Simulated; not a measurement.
### ScAl (Pm-3m): phonons and vibrational spectra

The structure is cubic, space group Pm-3m (No. 221). The conventional cell has a = 3.307 Å, b = 3.307 Å, c = 3.307 Å, α = 90.00°, β = 90.00°, γ = 90.00°. Sc has 8 Al at 2.86 Å nearest. Nearest to Al lie 8 Sc at 2.86 Å. Farther neighbours are not listed.

```yaml
method: DFT LDA, scalar-relativistic, plane waves, PAW
program: unnamed code
settings_of_one_run: cutoff 420 eV, 12×12×12 k-mesh, 4×4×4 q-mesh, Methfessel-Paxton occupations, smearing width 0.15 eV
cost: 2 runs, 4 min in all on 4 threads of Arm Neoverse N1, shared host (the runs of this entry)
notes: With no gap, or one that is small against the smearing, the frequencies hang on the k mesh and the smearing, most of all near Kohn anomalies. These are harmonic frequencies at zero temperature: anharmonic shifts, linewidths and thermal expansion are left out.
space_group_within_0p01_a: Pm-3m
volume_per_atom: 18.1 Å³
electronic_character: no gap on this mesh
highest_optical_mode_at_the_zone_centre_no_lo_to_term: 296 cm⁻¹
lowest_optical_zone_centre_mode: 296 cm⁻¹
lowest_mode_on_the_q_mesh_acoustic_modes_at_gamma_apart: 55.2 cm⁻¹
highest_frequency_on_the_path_or_at_a_solved_wavevector: 357 cm⁻¹
zero_point_energy_per_atom: 41.6 meV
heat_capacity_at_300_k: 22.4 J/(mol atoms K)
vibrational_entropy_at_300_k: 26.7 J/(mol atoms K)
debye_temperature_second_moment: 444 K
imaginary_modes_on_the_4x4x4_q_mesh: none
```

The structure is a minimum as far as tested: no mode is imaginary at the 10 irreducible wavevectors of the 4×4×4 mesh, and the softest away from the acoustic zeros lies at 55 cm⁻¹. The optical modes at Γ form one degenerate level at 296 cm⁻¹.

[Logs are printed without paths, hosts, clocks, repeated set-up lines and the standing remarks that a program may print on its own settings, such as how far it seeks lower states.]

[Hosts, paths, dates, database ids (printed as entryN), source tags and the programs' standing remarks are cut or masked in the printed files.]
